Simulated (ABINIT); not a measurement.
**Ag2S (P2_1/c): changed settings of a GW run in ABINIT**

A base run on Ag2S (P2_1/c), then changed inputs.

Method: LDA and many-body steps on it, plane waves, in ABINIT 10.8.3.

**1. Starting point**

It takes space group P2_1/c (No. 14, monoclinic). The conventional cell has a = 4.231 Å, b = 6.930 Å, c = 8.290 Å, α = 90.00°, β = 110.70°, γ = 90.00°. Ag has 3 S at 2.48 to 3.03 Å nearest. Nearest to Ag lie 4 S at 2.55 to 2.99 Å. S has 7 Ag at 2.48 to 3.03 Å nearest. Farther neighbours and most contacts between anions are not listed.

The cell and positions come from the Crystallography Open Database and are kept as given unless a step says otherwise.

**2. Screening, 2×2×2 mesh, 238 bands, screening to 114.3 eV**

This step: ABINIT 10.8.3; RPA screening on LDA, plane waves, norm-conserving pseudopotentials.

The RPA dielectric matrix is built and inverted for each q.

Input file run.abi:

```
acell 3*1.0 Angstrom
rprim 
  4.231000000000 0.000000000000 0.000000000000
  0.000000000000 6.930000000000 -0.000000000000
  -2.930223643900 -0.000000000000 7.755264427900
ntypat 2
znucl 47 16
natom 12
typat 1 1 1 1 1 1 1 1 2 2 2 2
xred 
  0.456200000000 0.983100000000 0.692500000000
  0.543800000000 0.483100000000 0.807500000000
  0.543800000000 0.016900000000 0.307500000000
  0.456200000000 0.516900000000 0.192500000000
  0.853500000000 0.678700000000 0.563800000000
  0.146500000000 0.178700000000 0.936200000000
  0.146500000000 0.321300000000 0.436200000000
  0.853500000000 0.821300000000 0.063800000000
  0.238800000000 0.762000000000 0.869400000000
  0.761200000000 0.262000000000 0.630600000000
  0.761200000000 0.238000000000 0.130600000000
  0.238800000000 0.738000000000 0.369400000000
pp_dirpath "pseudos"
pseudos "Ag.upf, S.upf"
ecut 39
ngkpt 2 2 2
nshiftk 1
shiftk 0 0 0
kptopt 1
chksymbreak 0
istwfk *1
occopt 1
irdwfk 1
optdriver 3
nband 238
ecuteps 4.2
inclvkb 2
awtr 1
symchi 1
indata_prefix "in"
outdata_prefix "out"
tmpdata_prefix "tmp"
gwmem 10
```

The run is started by

```
OMP_NUM_THREADS=1 mpirun -n 16 abinit run.abi > log
```

What it wrote:

```text
.Version 10.8.3 of ABINIT. v10.8.2 released Aug 2026.

 Symmetries : space group P2_1/c (# 14); Bravais mP (primitive monocl.)
[... echo of the input left out ...]
== DATASET  1 ==================================================================
-   mpi_nproc: 16, omp_nthreads: 1 (-1 if OMP is not activated)

--- !DatasetInfo
iteration_state: {dtset: 1, }
dimensions: {natom: 12, nkpt: 8, mband: 238, nsppol: 1, nspinor: 1, nspden: 1, mpw: 17888, }
cutoff_energies: {ecut:  39.0, pawecutdg:  -1.0, }
electrons: {nelect:   1.76000000E+02, charge:   0.00000000E+00, occopt:   1.00000000E+00, tsmear:   1.00000000E-02, }

 SCREENING: Calculation of the susceptibility and dielectric matrices

 Based on a program developped by R.W. Godby, V. Olevano, G. Onida, and L. Reining.
 Incorporated in ABINIT by V. Olevano, G.-M. Rignanese, and M. Torrent.
.Using double precision arithmetic ; gwpc =  8

[... cell and pseudopotentials left out ...]
--------------------------------------------------------------------------------

 ==== K-mesh for the wavefunctions ====
 Number of points in the irreducible wedge :     8
[... list of points left out ...]
 Together with  4 symmetry operations and time-reversal symmetry
 yields     8 points in the full Brillouin Zone.

 ==== Q-mesh for the screening function ====
 Number of points in the irreducible wedge :     8
[... list of points left out ...]
 Together with  4 symmetry operations and time-reversal symmetry
 yields     8 points in the full Brillouin Zone.

 setmesh: FFT mesh size selected  =    27x   50x   60
          total number of points  =        81000

 vcoul_init : cutoff-mode = AUXILIARY_FUNCTION
 q-points for optical limit:   1
     1)      0.000010    0.000020    0.000030

- screening: taking advantage of time-reversal symmetry
- Maximum band index for partially occupied states nbvw = 88
- Remaining bands to be divided among processors   nbcw = 150
- Number of bands treated by each node ~9

 Number of electrons calculated from density =  176.0000; Expected =  176.0000
 average of density, n =  0.114695
 r_s =    1.2768
 omega_plasma =   32.6683 [eV]

 calculating chi0 at frequencies [eV] :
  1    0.000000E+00    0.000000E+00
  2    0.000000E+00    3.266835E+01

--------------------------------------------------------------------------------
  q-point number  1        q = ( 0.000000, 0.000000, 0.000000) [r.l.u.]
--------------------------------------------------------------------------------
[... chi0 elements left out ...]
 For q-point:  0.000010 0.000020 0.000030
  dielectric constant =  30.5308
  dielectric constant without local fields =  32.4189

  Average fulfillment of the sum rule on Im[epsilon] for q-point    1 :     37.57  [%]
[... wings left out ...]
  q-point number  2        q = ( 0.500000, 0.000000, 0.000000) [r.l.u.]
--------------------------------------------------------------------------------
[... chi0 elements left out ...]
  Average fulfillment of the sum rule on Im[epsilon] for q-point    2 :     38.61  [%]

 [... 6 further q-points ...]
```

Wall time 7.5 min (16 MPI ranks of Arm Neoverse V1, shared host); peak memory 8.7 GiB; 2 h of CPU time.

This step gave:

```
ε∞ with local fields, on this mesh, along the program's q direction : 30.53
the same without local fields                                       : 32.42
plasma frequency                                                    : 32.67 eV
plane waves in the screening matrix                                 : 631
```

Local fields lower ε∞ by 6 %. On a Γ-centred mesh this coarse the value itself is usually too large, while a short band sum pulls it down.

**3. Base**

The self-energy is evaluated for the states that the input lists, and the levels follow from it, in one-shot runs by the linearised quasiparticle equation.

This step: G0W0 on LDA, plane waves, norm-conserving pseudopotentials.

run.abi: that of step 2 with these lines changed.

```diff
@@ -33,8 +33,15 @@
 irdwfk 1
-optdriver 3
+optdriver 4
 nband 238
+gwcalctyp 0
+ecutsigx 39
+symsigma 1
+nkptgw 1
+kptgw 
+  0.0000000000 0.0000000000 0.0000000000
+bdgw 
+  87 90
 ecuteps 4.2
-inclvkb 2
-awtr 1
-symchi 1
+irdscr 1
+ppmodel 1
 indata_prefix "in"
```

What it wrote:

```text
.Version 10.8.3 of ABINIT. v10.8.2 released Aug 2026.

 Symmetries : space group P2_1/c (# 14); Bravais mP (primitive monocl.)
[... echo of the input left out ...]
== DATASET  1 ==================================================================
-   mpi_nproc: 16, omp_nthreads: 1 (-1 if OMP is not activated)

--- !DatasetInfo
iteration_state: {dtset: 1, }
dimensions: {natom: 12, nkpt: 8, mband: 238, nsppol: 1, nspinor: 1, nspden: 1, mpw: 17888, }
cutoff_energies: {ecut:  39.0, pawecutdg:  -1.0, }
electrons: {nelect:   1.76000000E+02, charge:   0.00000000E+00, occopt:   1.00000000E+00, tsmear:   1.00000000E-02, }

 SIGMA: Calculation of the GW corrections

 Based on a program developped by R.W. Godby, V. Olevano, G. Onida, and L. Reining.
 Incorporated in ABINIT by V. Olevano, G.-M. Rignanese, and M. Torrent.
.Using double precision arithmetic ; gwpc =  8

[... cell and pseudopotentials left out ...]
--------------------------------------------------------------------------------

 ==== K-mesh for the wavefunctions ====
 Number of points in the irreducible wedge :     8
[... list of points left out ...]
 Together with  4 symmetry operations and time-reversal symmetry
 yields     8 points in the full Brillouin Zone.

 ==== Q-mesh for screening function ====
 Number of points in the irreducible wedge :     8
[... list of points left out ...]
 Together with  4 symmetry operations and time-reversal symmetry
 yields     8 points in the full Brillouin Zone.

 vcoul_init : cutoff-mode = AUXILIARY_FUNCTION
 q-points for optical limit:   1
     1)      0.000010    0.000020    0.000030
 setmesh: FFT mesh size selected  =    48x   80x   90
          total number of points  =       345600

 Number of electrons calculated from density =  176.0000; Expected =  176.0000
 average of density, n =  0.114695
 r_s =    1.2768
 omega_plasma =   32.6683 [eV]

 === KS Band Gaps ===
  >>>> For spin  1
   Minimum direct gap =   0.5989 [eV], located at k-point      :   0.0000  0.0000  0.0000
   Fundamental gap    =   0.5989 [eV], Top of valence bands at :   0.0000  0.0000  0.0000
                                       Bottom of conduction at :   0.0000  0.0000  0.0000
 SIGMA fundamental parameters:
 PLASMON POLE MODEL  1
 number of plane-waves for SigmaX                17831
 number of plane-waves for SigmaC and W            631
 number of plane-waves for wavefunctions         17831
 number of bands                                   238
 number of independent spin polarizations            1
 number of spinorial components                      1
 number of k-points in IBZ                           8
 number of q-points in IBZ                           8
 number of symmetry operations                       4
 number of k-points in BZ                            8
 number of q-points in BZ                            8
 number of frequencies for dSigma/dE                 9
 frequency step for dSigma/dE [eV]                0.25
 number of omega for Sigma on real axis              0
 max omega for Sigma on real axis  [eV]           0.00
 zcut for avoiding poles [eV]                     0.10

 EPSILON^-1 parameters (SCR file):
 dimension of the eps^-1 matrix on file            631
 dimension of the eps^-1 matrix used               631
 number of plane-waves for wavefunctions         17831
 number of bands                                   238
 number of q-points in IBZ                           8
 number of frequencies                               2
 number of real frequencies                          1
 number of imag frequencies                          1

 matrix elements of self-energy operator (all in [eV])

 Perturbative Calculation

--- !SelfEnergy_ee
iteration_state: {dtset: 1, }
kpoint     : [   0.000,    0.000,    0.000, ]
spin       : 1
KS_gap     :    0.599
QP_gap     :    0.961
Delta_QP_KS:    0.363
data: !SigmaeeData |
     Band     E0 <VxcDFT>   SigX SigC(E0)      Z dSigC/dE  Sig(E)    E-E0       E
       87   7.115 -19.201 -22.420   3.585   0.789  -0.268 -18.912   0.289   7.404
       88   7.206 -18.795 -21.350   3.000   0.791  -0.264 -18.443   0.352   7.557
       89   7.805 -18.430 -16.909  -0.625   0.797  -0.255 -17.716   0.714   8.519
       90   8.089 -13.330  -9.422  -2.719   0.817  -0.224 -12.359   0.971   9.060

== END DATASET(S) ==============================================================
================================================================================

 -outvars: echo values of variables after computation  --------
           etotal      0.0000000000E+00
            nband         238
             nkpt           8
          spgroup          14
 [... the other variables as echoed above ...]

 Calculation completed.
```

Run time: 18 s. Hardware: 16 MPI ranks; peak memory 5.9 GiB; 4.7 min of CPU time.

Numbers from this step:

```yaml
g0w0_gap_on_the_points_computed: 0.9620 eV
starting_gap_on_the_mesh: 0.5989 eV
k_of_the_valence_top: 0, 0, 0
k_of_the_conduction_bottom: 0, 0, 0
z_at_the_valence_top: 0.791
z_at_the_conduction_bottom: 0.797
least_direct_g0w0_gap_on_the_computed_points: 0.9620 eV
```

The gap on the mesh goes from 0.60 eV to 0.96 eV, a correction of +0.36 eV.

**4. Exchange cutoff**

run.abi: that of step 3 with these lines changed.

```diff
@@ -36,3 +36,3 @@
 gwcalctyp 0
-ecutsigx 39
+ecutsigx 5.8
 symsigma 1
```

What it wrote:

```text
.Version 10.8.3 of ABINIT. v10.8.2 released Aug 2026.

 Symmetries : space group P2_1/c (# 14); Bravais mP (primitive monocl.)
[... echo of the input left out ...]
== DATASET  1 ==================================================================
-   mpi_nproc: 16, omp_nthreads: 1 (-1 if OMP is not activated)

--- !DatasetInfo
iteration_state: {dtset: 1, }
dimensions: {natom: 12, nkpt: 8, mband: 238, nsppol: 1, nspinor: 1, nspden: 1, mpw: 17888, }
cutoff_energies: {ecut:  39.0, pawecutdg:  -1.0, }
electrons: {nelect:   1.76000000E+02, charge:   0.00000000E+00, occopt:   1.00000000E+00, tsmear:   1.00000000E-02, }

 SIGMA: Calculation of the GW corrections

 Based on a program developped by R.W. Godby, V. Olevano, G. Onida, and L. Reining.
 Incorporated in ABINIT by V. Olevano, G.-M. Rignanese, and M. Torrent.
.Using double precision arithmetic ; gwpc =  8

[... cell and pseudopotentials left out ...]
--------------------------------------------------------------------------------

 ==== K-mesh for the wavefunctions ====
 Number of points in the irreducible wedge :     8
[... list of points left out ...]
 Together with  4 symmetry operations and time-reversal symmetry
 yields     8 points in the full Brillouin Zone.

 ==== Q-mesh for screening function ====
 Number of points in the irreducible wedge :     8
[... list of points left out ...]
 Together with  4 symmetry operations and time-reversal symmetry
 yields     8 points in the full Brillouin Zone.

 vcoul_init : cutoff-mode = AUXILIARY_FUNCTION
 q-points for optical limit:   1
     1)      0.000010    0.000020    0.000030
 setmesh: FFT mesh size selected  =    30x   54x   60
          total number of points  =        97200

 Number of electrons calculated from density =  176.0000; Expected =  176.0000
[...]
number of k-points in IBZ                           8
 number of q-points in IBZ                           8
 number of symmetry operations                       4
 number of k-points in BZ                            8
 number of q-points in BZ                            8
 number of frequencies for dSigma/dE                 9
 frequency step for dSigma/dE [eV]                0.25
 number of omega for Sigma on real axis              0
 max omega for Sigma on real axis  [eV]           0.00
 zcut for avoiding poles [eV]                     0.10

 EPSILON^-1 parameters (SCR file):
 dimension of the eps^-1 matrix on file            631
 dimension of the eps^-1 matrix used               631
 number of plane-waves for wavefunctions         17831
 number of bands                                   238
 number of q-points in IBZ                           8
 number of frequencies                               2
 number of real frequencies                          1
 number of imag frequencies                          1

 matrix elements of self-energy operator (all in [eV])

 Perturbative Calculation

--- !SelfEnergy_ee
iteration_state: {dtset: 1, }
kpoint     : [   0.000,    0.000,    0.000, ]
spin       : 1
KS_gap     :    0.599
QP_gap     :    0.977
Delta_QP_KS:    0.378
data: !SigmaeeData |
     Band     E0 <VxcDFT>   SigX SigC(E0)      Z dSigC/dE  Sig(E)    E-E0       E
       87   7.115 -19.201 -20.207   3.585   0.789  -0.268 -17.167   2.034   9.149
       88   7.206 -18.795 -19.266   3.000   0.791  -0.264 -16.794   2.001   9.206
       89   7.805 -18.430 -14.821  -0.625   0.797  -0.255 -16.052   2.379  10.183
       90   8.089 -13.330  -8.468  -2.719   0.817  -0.224 -11.579   1.750   9.839

== END DATASET(S) ==============================================================
================================================================================

 -outvars: echo values of variables after computation  --------
           etotal      0.0000000000E+00
            nband         238
             nkpt           8
          spgroup          14
 [... the other variables as echoed above ...]

 Calculation completed.
```

The job ended after 14 s (16 MPI ranks; peak memory 5.3 GiB).

This step gave:

```yaml
g0w0_gap_on_the_points_computed: 0.6330 eV
starting_gap_on_the_mesh: 0.5989 eV
k_of_the_valence_top: 0, 0, 0
k_of_the_conduction_bottom: 0, 0, 0
z_at_the_valence_top: 0.791
z_at_the_conduction_bottom: 0.817
least_direct_g0w0_gap_on_the_computed_points: 0.6330 eV
```

(Part 1 of 2 ends here.)

[Paths, hosts, dates, memory and timing lines, banners, echoed tables and standing remarks are left out of the program output.]

[Logs are printed without paths, hosts, clocks, repeated set-up lines and the standing remarks that a program may print on its own settings, such as how far it seeks lower states.]

[Runs of the session that timed out or met a known fault of the program may be left out.]

[Hosts, paths, dates, database ids (printed as entryN), source tags and the programs' standing remarks are cut or masked in the printed files.]

[G0W0 gaps are taken among the corrected bands and points alone; a level outside them can change the order at an edge.]

[Where the unnamed code stands beside ABINIT at settings called matched, ABINIT's density can come from a denser mesh and the files from another edition; pairs whose starting gaps differed by over 0.03 eV were left out, so agreement reads better than it is.]
